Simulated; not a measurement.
Records of electronic-structure calculations.

### Structural relaxation of aqueous Zn2+ and I-, 5.3 mol of salt per kg of water, from a frame at 300 K (138 atoms)

The cell holds 138 atoms: 42 O, 84 H, 4 Zn and 8 I. Its edges and angles: a = 11.726 Å, b = 11.726 Å, c = 11.726 Å, α = 90.0°, β = 90.0°, γ = 90.0°. 42 H2O, 4 Zn2+, 8 I- placed at random, at 2.09 g/cm^3; overlaps pushed apart, then 10 ps at 420 K with divalent ions of Li, Roberts, Chakravorty and Merz (J. Chem. Theory Comput. 9, 2733 (2013)); Joung-Cheatham ions (J. Phys. Chem. B 112, 9020 (2008)); SPC/E water (Berendsen, Grigera and Straatsma, J. Phys. Chem. 91, 6269 (1987)). Snapshot after 20 ps at 300 K and fixed volume.; then relaxed.

* method: Kohn-Sham DFT, RPBE+D4, PAW (set soft_2), plane waves
* program: unnamed code
* settings of one run: cutoff 420 eV, 1×1×1 k-mesh, fixed occupations, threads 4, repeats 1×1×1
* cost: 4 runs, 13 min in all on 4 threads of Arm Neoverse V1, shared host (the runs of this entry)
* notes: One k-point samples the zone, so gaps and level spacings can miss the band edges. The program’s warnings: xc potential rough in thin density. Between filled and empty levels lie 3.68 eV (at Γ alone); a semilocal functional tends to put such gaps too low. In a disordered cell it changes from sample to sample and from frame to frame. Only the Γ point is sampled, in a cell whose shortest periodic width is 12 Å. Spin–orbit coupling is left out, which matters for the levels of the heavy elements.
* energy change in the relaxation: -74.73 meV/atom
* r.m.s. displacement: 0.823 Å
* largest displacement: 1.913 Å
* free energy per atom: -715.7066 eV/atom
* pressure: 0.2527 GPa
* r.m.s. force component: 0.00387 eV/Å
* spacing of highest filled and lowest empty level: 3.68 eV
* wall time of the 4 DFT runs: 13 min

Relaxation lowers the energy by 74.7 meV/atom and moves atoms by 0.82 Å r.m.s.; the r.m.s. force component goes from 0.82 to 0.0039 eV/Å, the pressure goes from 1.3 to 0.25 GPa, and the gap from 3.73 to 3.68 eV. By the final cutoffs no bond was broken or made. First to last step the energy falls by 10.313 eV; the largest move, 1.91 Å, is that of H119.

[Hosts, paths, dates, database ids (printed as entryN), source tags and the programs' standing remarks are cut or masked in the printed files.]
